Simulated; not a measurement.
## EuO (Fm-3m): thermal expansion under pressure

Aim: how pressure changes the thermal expansion of EuO.

Calculated with an electronic-structure code; DFT PBE+U, scalar-relativistic, plane waves, PAW.

This is a report of a sequence of runs, with most program output left out.

**1. The starting structure**

Symmetry: Fm-3m, No. 225, cubic system. The conventional cell has a = 5.144 Å, b = 5.144 Å, c = 5.144 Å, α = 90.00°, β = 90.00°, γ = 90.00°. Nearest to Eu lie 6 O at 2.57 Å. O has 6 Eu at 2.57 Å nearest. Farther neighbours and most contacts between anions are not listed.

**2. Probe on a coarse mesh**

A cheap single point shows whether the cell is a metal or an insulator and how far it is from rest; that sets the k-mesh and the occupations of what follows.

Contents of input.yaml:

```yaml
crystal:
  lattice:
    - [0.0, 2.57195, 2.57195]
    - [2.57195, 0.0, 2.57195]
    - [2.57195, 2.57195, 0.0]
  atoms:
    - { symbol: Eu, position: [0.0, 0.0, 0.0], spin: -7.0 }
    - { symbol: O, position: [0.5, 0.5, 0.5] }
kpoints:
  mp_grid: { grid: [6, 6, 6] }
hamiltonian:
  xc: pbe
  hubbard:
    sites: [{ species: Eu, l: f, u_eff: 6.0 }]
    projectors: ortho-atomic
scf:
  occupations: { method: gaussian, width: 0.1 }
  lower_state_search: "off"
output:
  forces: true
  stress: true
  eigenvalues: true
  populations: true
magnetization:
  spin_polarized: true
```

The run is started by

```console
$ dft run input.yaml --threads 8 --pin off --max-ram 16384MiB --backend cpu --events-out ev --progress --plain --runs-dir out
```

Elapsed: 1.1 s, on 8 threads of Arm Neoverse V2, shared host; peak memory 0.32 GiB; 3.3 s of CPU time.

A gap read on the k-mesh alone can miss the band edges.

Numbers from this step:

```yaml
magnetization: -7.000 μB
absolute_magnetization: 7.190 μB
site_moments: -6.763, 0.08244 μB
pressure: 1.927 GPa
volume_per_atom: 17.01 Å³/atom
gap_on_the_k_mesh: 0.1907 eV
gap_by_spin: 3.398, 0.1907 eV
```

Site moment by atom:

```csv
atom,site moment (μB)
Eu1,-6.76
O2,0.08
```

The start is under 1.9 GPa at this level and looks like an insulator or semiconductor on this mesh.

**3. Relaxation**

Phonons are second derivatives about a minimum, so cell and atoms are relaxed first, inside the symmetry of the start.

Contents of input.yaml:

```yaml
crystal:
  lattice:
    - [0.0, 2.57195, 2.57195]
    - [2.57195, 0.0, 2.57195]
    - [2.57195, 2.57195, 0.0]
  atoms:
    - { symbol: Eu, position: [0.0, 0.0, 0.0], spin: -7.44 }
    - { symbol: O, position: [0.5, 0.5, 0.5] }
kpoints:
  mp_grid: { grid: [12, 12, 12] }
hamiltonian:
  xc: pbe
  hubbard:
    sites: [{ species: Eu, l: f, u_eff: 6.0 }]
    projectors: ortho-atomic
scf:
  occupations: { method: gaussian, width: 0.01 }
  lower_state_search: "off"
output:
  forces: true
  stress: true
  eigenvalues: true
  populations: true
  write_density: true
  write_potential: true
  elf: true
  volumetric_format: npy
magnetization:
  spin_polarized: true
relax:
  adjacent_minimum: "off"
  f_tol: 0.005
  max_steps: 80
  cell: { stress_tol: 0.05 }
```

Elapsed: 6.3 s, on 8 threads; peak memory 0.45 GiB; 41 s of CPU time.

The steps of the relaxation:

```csv
step,energy less that of the first step (eV),largest force component (eV/Å),pressure (GPa),volume (Å³)
1,0.0000,0.0000,1.88,34.03
2,0.0039,0.0000,-1.71,35.40
3,-0.0018,0.0000,-0.05,34.73
4,-0.0019,0.0000,0.00,34.71
5*,-0.0042,0.0000,0.08,34.71
6,-0.0042,0.0000,0.00,34.74
7*,-0.0043,0.0000,0.00,34.74
```

Relaxation steps marked * repeat the geometry before them on a plane-wave basis chosen anew for their cell, so energy and pressure can jump there.

Forces are held to the 48 operations that the run works with; a distortion that breaks them can't arise in this run.

```csv
"conventional cell, symmetrised",before,after,change
a (Å),5.144,5.180,+0.7 %
b (Å),5.144,5.180,+0.7 %
c (Å),5.144,5.180,+0.7 %
volume (Å³/atom),17.01,17.37,+2.1 %
```

Final coordinates:

```
Eu O
1.0
     0.00000    2.58987    2.58987
     2.58987    0.00000    2.58987
     2.58987    2.58987    0.00000
Eu O
1 1
Direct
  0.00000 0.00000 0.00000
  0.50000 0.50000 0.50000
```

This step gave:

| Property | Result |
| --- | --- |
| absolute magnetization | 7.189 μB |
| site moments | -6.773, 0.08274 μB |
| pressure | 0.004044 GPa |
| gap on the k-mesh | 0.3036 eV |
| volume per atom | 17.37 Å³/atom |
| gap by spin | 3.428, 0.3036 eV |

Spin density in the ac plane of the conventional cell at fractional y = 0.000, with atoms of Eu and O within 0.2 Å of it.

Ten even steps from '_' (-14 e/Å³) to '@' (0 e/Å³), each cell a mean:
```
::##@@@@@@@@@@@@@@@@@@@@%%==
%%@@@@@@@@@@@@@@@@@@@@@@@@%%
@@@@@@@@@@@@@@@@@@@@@@@@@@@@
@@@@@@@@@@@@@@@@@@@@@@@@@@@@
@@@@@@@@@@@@@@@@@@@@@@@@@@@@
@@@@@@@@@@@@##**%%@@@@@@@@@@
@@@@@@@@@@%%::__**@@@@@@@@@@
@@@@@@@@@@%%==::##@@@@@@@@@@
@@@@@@@@@@@@%%%%@@@@@@@@@@@@
@@@@@@@@@@@@@@@@@@@@@@@@@@@@
@@@@@@@@@@@@@@@@@@@@@@@@@@@@
@@@@@@@@@@@@@@@@@@@@@@@@@@@@
**%%@@@@@@@@@@@@@@@@@@@@@@##
__**@@@@@@@@@@@@@@@@@@@@%%::
```
Columns run along a (5.2 Å), rows up along c (5.2 Å), edges of the conventional cell, whose origin can differ from the input's. Atoms in or near the plane, at fractional coordinates: Eu at (0.00, 0.00), Eu at (0.50, 0.50), O at (0.50, 0.00), O at (0.00, 0.50).

ELF in the ac plane of the conventional cell at fractional y = 0.000, with atoms of Eu and O within 0.2 Å of it. It is the smooth field of the valence electrons, not physical close to the nuclei.

Ten even steps from '_' (0.04) to '@' (0.79), each cell a mean:
```
==%%%%::==@@%%##@@##..++@@**
@@@@++..--%%@@@@@@++..--%%@@
++==..__..--====--::____--++
....______..::::..______....
##**==__..++%%%%##--__::++##
@@@@**..==@@%%%%@@##..--@@@@
++@@##..++@@==..%%%%::==@@##
##@@##..++@@**==%%%%::==@@%%
@@@@++..--%%@@@@@@++..--%%@@
==--::____--++++==..__..--==
::..______........______..::
%%##--__::++####**==__..++%%
%%@@##..--@@@@@@@@**..==@@%%
..%%%%::==@@##++@@##..++@@==
```
Columns run along a (5.2 Å), rows up along c (5.2 Å), edges of the conventional cell, whose origin can differ from the input's. Atoms in or near the plane, at fractional coordinates: Eu at (0.00, 0.00), Eu at (0.50, 0.50), O at (0.50, 0.00), O at (0.00, 0.50).

Valence density in the ac plane of the conventional cell at fractional y = 0.000, with atoms of Eu and O within 0.2 Å of it. It is the smooth field of the valence electrons, not physical close to the nuclei.

Ten even steps from '_' (0 e/Å³) to '@' (13 e/Å³), each cell a mean:
```
%%==..____..--==..______::**
::..________....__________::
____________________________
____________________________
____________....____________
::..______..====::________..
++::______::%%@@==..____..==
==..______::**%%==..____..--
..__________::::..________..
____________________________
____________________________
..________________________..
==::________..::..______..==
@@==..____..==++::______::%%
```
Columns run along a (5.2 Å), rows up along c (5.2 Å), edges of the conventional cell, whose origin can differ from the input's. Atoms in or near the plane, at fractional coordinates: Eu at (0.00, 0.00), Eu at (0.50, 0.50), O at (0.50, 0.00), O at (0.00, 0.50).

The relaxation ends with a pressure of 0.00 GPa.

**4. Tight relaxation**

The thresholds are tightened for a last relaxation ahead of the phonons, and where mesh or smearing change with them the cell follows.

input.yaml, the sections that differ from step 3:

```yaml
crystal:
  lattice:
    - [0.0, 2.5898715562, 2.5898715562]
    - [2.5898715562, 0.0, 2.5898715562]
    - [2.5898715562, 2.5898715562, 0.0]
  atoms:
    - { symbol: Eu, position: [0.0, 0.0, 0.0], spin: -7.45 }
    - { symbol: O, position: [0.5, 0.5, 0.5] }
relax:
  adjacent_minimum: "off"
  f_tol: 0.001
  max_steps: 60
  cell: { stress_tol: 0.01 }
# kpoints, hamiltonian, scf, output, magnetization: as in step 3
```

Elapsed: 2.3 s, on 8 threads; peak memory 0.44 GiB; 15 s of CPU time.

Little changed from the start: no atom moved by 0.005 Å and no cell edge by 0.1 %.

This step gave:

```yaml
pressure: 0.004033 GPa
```

Spin density in the ac plane of the conventional cell at fractional y = 0.000, with atoms of Eu and O within 0.2 Å of it.

Ten even steps from '0' (-14 e/Å³) to '9' (0 e/Å³), each cell a mean:
```
27999999999984
89999999999998
99999999999999
99999999999999
99999999999999
99999976899999
99999820699999
99999842799999
99999988999999
99999999999999
99999999999999
99999999999999
68999999999997
06999999999982
```
Columns run along a (5.2 Å), rows up along c (5.2 Å), edges of the conventional cell, whose origin can differ from the input's. Atoms in or near the plane, at fractional coordinates: Eu at (0.00, 0.00), Eu at (0.50, 0.50), O at (0.50, 0.00), O at (0.00, 0.50).

ELF in the ac plane of the conventional cell at fractional y = 0.000, with atoms of Eu and O within 0.2 Å of it. It is the smooth field of the valence electrons, not physical close to the nuclei.

Ten even steps from '0' (0.04) to '9' (0.79), each cell a mean:
```
48824987971596
99513899951389
54101344320035
11000122100011
76401588730257
99614988971399
59715941882497
79715964882498
99513899951389
43200355410134
21000111100012
87302577640158
89713999961498
18824975971594
```
Columns run along a (5.2 Å), rows up along c (5.2 Å), edges of the conventional cell, whose origin can differ from the input's. Atoms in or near the plane, at fractional coordinates: Eu at (0.00, 0.00), Eu at (0.50, 0.50), O at (0.50, 0.00), O at (0.00, 0.50).

Electrostatic potential energy in the ac plane of the conventional cell at fractional y = 0.000, with atoms of Eu and O within 0.2 Å of it. With pseudopotentials it is smooth inside the atoms' cores, unlike the true potential.

Ten even steps from '0' (-46 eV) to '9' (14 eV), each cell a mean:
```
01589732599730
34799977999863
78899999999987
99999988999999
99998755689999
47998411369995
14997300158972
25997300158973
79998633479997
99999877889999
89999999999998
56899999999875
13699954799841
01589721499730
```
Columns run along a (5.2 Å; values clipped at the 3rd and 97th percentile), rows up along c (5.2 Å), edges of the conventional cell, whose origin can differ from the input's. Atoms in or near the plane, at fractional coordinates: Eu at (0.00, 0.00), Eu at (0.50, 0.50), O at (0.50, 0.00), O at (0.00, 0.50).

The residual pressure is 0.0040 GPa, small enough for phonons.

**5. A faulty attempt**

This input was changed on purpose, to see how the program answers.

The cell differs from the one that the last finished run ended in (a 3.663 → 4.029 Å, b 3.663 → 4.029 Å, c 3.663 → 4.029 Å).

input.yaml, the sections that differ from step 4:

```yaml
crystal:
  lattice:
    - [0.0, 2.8488587118, 2.8488587118]
    - [2.8488587118, 0.0, 2.8488587118]
    - [2.8488587118, 2.8488587118, 0.0]
  atoms:
    - { symbol: Eu, position: [0.0, 0.0, 0.0], spin: -7.45 }
    - { symbol: O, position: [0.5, 0.5, 0.5] }
scf:
  occupations: { method: gaussian, width: 0.01 }
  lower_state_search: "off"
  max_iter: 50
output:
  eigenvalues: true
  populations: true
phonons:
  method: dfpt
  qmesh: [2, 2, 2]
  thermal_expansion: {}
# kpoints, hamiltonian, magnetization: as in step 4
# relax: removed
```

The job ended after 3.5 min (8 threads; peak memory 2.2 GiB).

The run was cut off at the time limit after its SCF cycle had converged; no result of it is taken.

The program's message: “cancelled by the caller ahead of an NSCF pass”

The fault put into the input: a lattice 10 % too large as the start.

**6. Relaxation under pressure, pressure 2 GPa**

The study at pressure needs a start near its own equilibrium, so the cell is first relaxed to that pressure.

input.yaml, the sections that differ from step 5:

```yaml
crystal:
  lattice:
    - [0.0, 2.5898715562, 2.5898715562]
    - [2.5898715562, 0.0, 2.5898715562]
    - [2.5898715562, 2.5898715562, 0.0]
  atoms:
    - { symbol: Eu, position: [0.0, 0.0, 0.0], spin: -7.45 }
    - { symbol: O, position: [0.5, 0.5, 0.5] }
scf:
  occupations: { method: gaussian, width: 0.01 }
  lower_state_search: "off"
output:
  forces: true
  stress: true
  eigenvalues: true
  populations: true
relax:
  adjacent_minimum: "off"
  f_tol: 0.001
  max_steps: 60
  cell: { stress_tol: 0.05, p_target: 2.0 }
# kpoints, hamiltonian, magnetization: as in step 5
# phonons: removed
```

Wall time 6.7 s (8 threads); peak memory 0.45 GiB; 40 s of CPU time.

Step by step:

```csv
step,energy less that of the first step (eV),largest force component (eV/Å),pressure (GPa),volume (Å³)
1,0.0000,0.0000,0.00,34.74
2,0.0160,0.0000,4.47,33.20
3,0.0021,0.0000,1.93,34.03
4,0.0023,0.0000,2.00,34.01
5*,0.0045,0.0000,1.93,34.01
6,0.0047,0.0000,2.00,33.99
7*,0.0048,0.0000,2.00,33.99
```

Relaxation steps marked * repeat the geometry before them on a plane-wave basis chosen anew for their cell, so energy and pressure can jump there. Relaxation step 2 was tried and not accepted.

Forces are held to the 48 operations that the run works with; a distortion that breaks them can't arise in this run.

```csv
"conventional cell, symmetrised",before,after,change
a (Å),5.180,5.142,-0.7 %
b (Å),5.180,5.142,-0.7 %
c (Å),5.180,5.142,-0.7 %
volume (Å³/atom),17.37,16.99,-2.2 %
```

Final coordinates:

```cif
data_structure
_symmetry_space_group_name_H-M 'P 1'
_symmetry_Int_Tables_number 1
_cell_length_a 3.6358
_cell_length_b 3.6358
_cell_length_c 3.6358
_cell_angle_alpha 60.000
_cell_angle_beta 60.000
_cell_angle_gamma 60.000
_cell_volume 33.99
loop_
_atom_site_label
_atom_site_type_symbol
_atom_site_fract_x
_atom_site_fract_y
_atom_site_fract_z
_atom_site_occupancy
Eu1 Eu 0.00000 0.00000 0.00000 1
O2 O 0.50000 0.50000 0.50000 1
```

This step gave:

* absolute magnetization: 7.192 μB
* site moments: -6.762, 0.08360 μB
* pressure: 1.998 GPa
* gap on the k-mesh: 0.1859 eV
* volume per atom: 16.99 Å³/atom
* gap by spin: 3.401, 0.1859 eV

**7. The quasi-harmonic study**

Thermal expansion follows from how the free energy of the vibrations (and of the electrons in a metal) changes with strain, so the program makes strained cells, their phonons and a fit in one run.

input.yaml, the sections that differ from step 6:

```yaml
crystal:
  lattice:
    - [0.0, 2.5709050694, 2.5709050694]
    - [2.5709050694, 0.0, 2.5709050694]
    - [2.5709050694, 2.5709050694, 0.0]
  atoms:
    - { symbol: Eu, position: [0.0, 0.0, 0.0], spin: -7.44 }
    - { symbol: O, position: [0.5, 0.5, 0.5] }
scf:
  occupations: { method: gaussian, width: 0.01 }
  lower_state_search: "off"
  convergence: { dr2_threshold: 1.0e-10 }
output:
  eigenvalues: true
  populations: true
phonons:
  method: dfpt
  qmesh: [4, 4, 4]
  temperatures: { t_max: 1200.0, t_step: 50 }
  thermal_expansion: { pressure: 2.0 }
# kpoints, hamiltonian, magnetization: as in step 6
# relax: removed
```

The job ended after 31 min (8 threads; peak memory 5.8 GiB; 3.4 h of CPU time).

This step gave:

| Quantity | Value |
| --- | --- |
| site moments | -6.762, 0.08353 μB |
| pressure | 1.993 GPa |
| gap on the k-mesh | 0.1911 eV |
| gap by spin | 3.401, 0.1911 eV |
| volume expansion coefficient at 298 K | 44.45 1e-6/K |
| C_P at 298 K | 23.50 J/mol-atom/K |
| entropy at 298 K | 32.45 J/mol-atom/K |
| isothermal bulk modulus at 298 K | 86.57 GPa |
| Grüneisen parameter at 298 K | 1.739 |
| volume at 298 K | 17.24 Å³/atom |
| principal linear expansion coefficients at 298 K | 14.82, 14.82, 14.82 1e-6/K |

Strained cells of the study; zero-point energy where phonons were solved; the pressures are stresses at a fixed cutoff and can carry an offset from the finite basis. Expansion cells, by row:

```csv
cell,|a| (Å),|b| (Å),|c| (Å),V (Å³/atom),E - E_lowest (meV/atom),"pressure, compression positive (GPa)",gap (eV),zero-point energy (meV/atom)
1,3.636,3.636,3.636,16.99,2.293,1.916,0.1911,-
2,3.665,3.665,3.665,17.4,0,-0.235,0.319,-
3,3.607,3.607,3.607,16.59,10.21,4.291,0.06046,-
4,3.636,3.636,3.636,16.99,2.264,1.903,0.1918,35.63
5,3.654,3.654,3.654,17.25,0.205,0.532,0.2722,34.78
6,3.674,3.674,3.674,17.53,0.376,-0.852,0.3576,33.85
7,3.693,3.693,3.693,17.81,2.795,-2.096,0.4386,32.94
8,3.712,3.712,3.712,18.09,7.343,-3.257,0.5183,32.04
9,3.731,3.731,3.731,18.37,13.96,-4.339,0.5968,31.12
10,3.6,3.6,3.6,16.49,13.05,4.911,0.02785,-
11,3.618,3.618,3.618,16.74,6.522,3.362,0.1104,-
12,3.761,3.761,3.761,18.81,27.97,-5.858,0.7148,-
```

Quasi-harmonic; a, b, c are the run's own cell vectors. Expansion, by row:

```csv
T (K),a (Å),b (Å),c (Å),alpha (deg),beta (deg),gamma (deg),cell volume (Å³/cell),alpha_a (1e-6/K),alpha_b (1e-6/K),alpha_c (1e-6/K),alpha_V (1e-6/K),C_P (J/mol-atom/K),C_V (J/mol-atom/K),S (J/mol-atom/K),B_T (GPa),B_S (GPa),Grueneisen,extrapolation,fit error (1e-6/K)
0,3.643,3.643,3.643,60,60,60,34.18,0,0,0,0,0,0,0,92.74,92.74,-,0,0
50,3.643,3.643,3.643,60,60,60,34.19,4.19,4.19,4.19,12.57,7.051,7.043,3.548,92.49,92.59,1.699,0,0
100,3.644,3.644,3.644,60,60,60,34.22,8.79,8.79,8.79,26.37,14.51,14.44,10.92,91.6,92.02,1.724,0,0
150,3.646,3.646,3.646,60,60,60,34.27,11.51,11.51,11.51,34.53,18.83,18.66,17.71,90.44,91.24,1.727,0,0.01
200,3.648,3.648,3.648,60,60,60,34.34,13.08,13.08,13.08,39.24,21.22,20.94,23.49,89.17,90.38,1.728,0,0.01
250,3.651,3.651,3.651,60,60,60,34.41,14.1,14.1,14.1,42.29,22.62,22.22,28.39,87.86,89.47,1.732,0,0.01
298.1,3.653,3.653,3.653,60,60,60,34.48,14.82,14.82,14.82,44.45,23.5,22.97,32.45,86.57,88.56,1.739,0,0.01
300,3.653,3.653,3.653,60,60,60,34.48,14.84,14.84,14.84,44.52,23.52,22.99,32.6,86.52,88.53,1.74,0,0.01
350,3.656,3.656,3.656,60,60,60,34.56,15.45,15.45,15.45,46.35,24.15,23.49,36.27,85.14,87.55,1.749,0,0.01
400,3.659,3.659,3.659,60,60,60,34.64,15.99,15.99,15.99,47.98,24.62,23.82,39.53,83.72,86.55,1.759,0,0.01
450,3.662,3.662,3.662,60,60,60,34.73,16.5,16.5,16.5,49.5,25,24.06,42.45,82.27,85.51,1.77,0,0.01
500,3.665,3.665,3.665,60,60,60,34.81,17,17,17,51,25.33,24.23,45.1,80.77,84.45,1.782,0,0.01
550,3.668,3.668,3.668,60,60,60,34.9,17.51,17.51,17.51,52.52,25.62,24.36,47.53,79.23,83.34,1.795,0,0.02
600,3.672,3.672,3.672,60,60,60,35,18.03,18.03,18.03,54.09,25.9,24.46,49.77,77.64,82.19,1.809,0,0.02
650,3.675,3.675,3.675,60,60,60,35.09,18.58,18.58,18.58,55.74,26.17,24.55,51.86,75.98,81,1.823,0,0.02
700,3.678,3.678,3.678,60,60,60,35.19,19.17,19.17,19.17,57.51,26.43,24.61,53.81,74.26,79.76,1.839,0,0.02
750,3.682,3.682,3.682,60,60,60,35.3,19.81,19.81,19.81,59.43,26.71,24.67,55.64,72.46,78.45,1.855,0,0.02
800,3.686,3.686,3.686,60,60,60,35.4,20.51,20.51,20.51,61.52,27,24.72,57.37,70.58,77.08,1.872,0,0.02
850,3.689,3.689,3.689,60,60,60,35.51,21.28,21.28,21.28,63.84,27.3,24.76,59.02,68.59,75.63,1.891,0,0.03
900,3.694,3.694,3.694,60,60,60,35.63,22.15,22.15,22.15,66.44,27.64,24.8,60.59,66.5,74.1,1.911,0,0.04
950,3.698,3.698,3.698,60,60,60,35.75,23.13,23.13,23.13,69.38,28,24.84,62.09,64.28,72.47,1.933,0,0.05
1000,3.702,3.702,3.702,60,60,60,35.88,24.25,24.25,24.25,72.75,28.41,24.87,63.54,61.91,70.72,1.956,0,0.06
1050,3.707,3.707,3.707,60,60,60,36.01,25.56,25.56,25.56,76.68,28.88,24.9,64.94,59.37,68.84,1.982,0,0.07
1100,3.712,3.712,3.712,60,60,60,36.15,27.11,27.11,27.11,81.34,29.42,24.93,66.29,56.62,66.81,2.011,0,0.06
1150,3.717,3.717,3.717,60,60,60,36.31,28.99,28.99,28.99,86.98,30.07,24.96,67.61,53.64,64.6,2.043,0,0.09
1200,3.722,3.722,3.722,60,60,60,36.47,31.33,31.33,31.33,94,30.86,24.99,68.91,50.35,62.17,2.08,0,0.28
```

Expansion coefficient against temperature; values in 1e-6/K:

```csv
temperature (K),volume,principal 1
0,0,0
50,12.6,4.19
100,26.4,8.79
200,39.2,13.1
250,42.3,14.1
298,44.5,14.8
300,44.5,14.8
350,46.4,15.4
450,49.5,16.5
500,51,17
550,52.5,17.5
600,54.1,18.0
650,55.7,18.6
700,57.5,19.2
800,61.5,20.5
850,63.8,21.3
900,66.4,22.1
950,69.4,23.1
1000,72.8,24.2
1100,81.3,27.1
1150,87.0,29.0
1200,94,31.3
```

At 298 K the volume expansion is 44.5 × 10⁻⁶/K and B_T is 86.6 GPa. The program raised the cutoff to 487.2 eV by itself: with no cutoff typed, the study takes about 1.16 times the default for its relaxations and scales it with the volume for the phonons.

[end of part 1 of 2]

[Logs are printed without paths, hosts, clocks, repeated set-up lines and the standing remarks that a program may print on its own settings, such as how far it seeks lower states.]

[Hosts, paths, dates, database ids (printed as entryN), source tags and the programs' standing remarks are cut or masked in the printed files.]

[A step with changed settings may run another functional than the one named; its input shows which.]
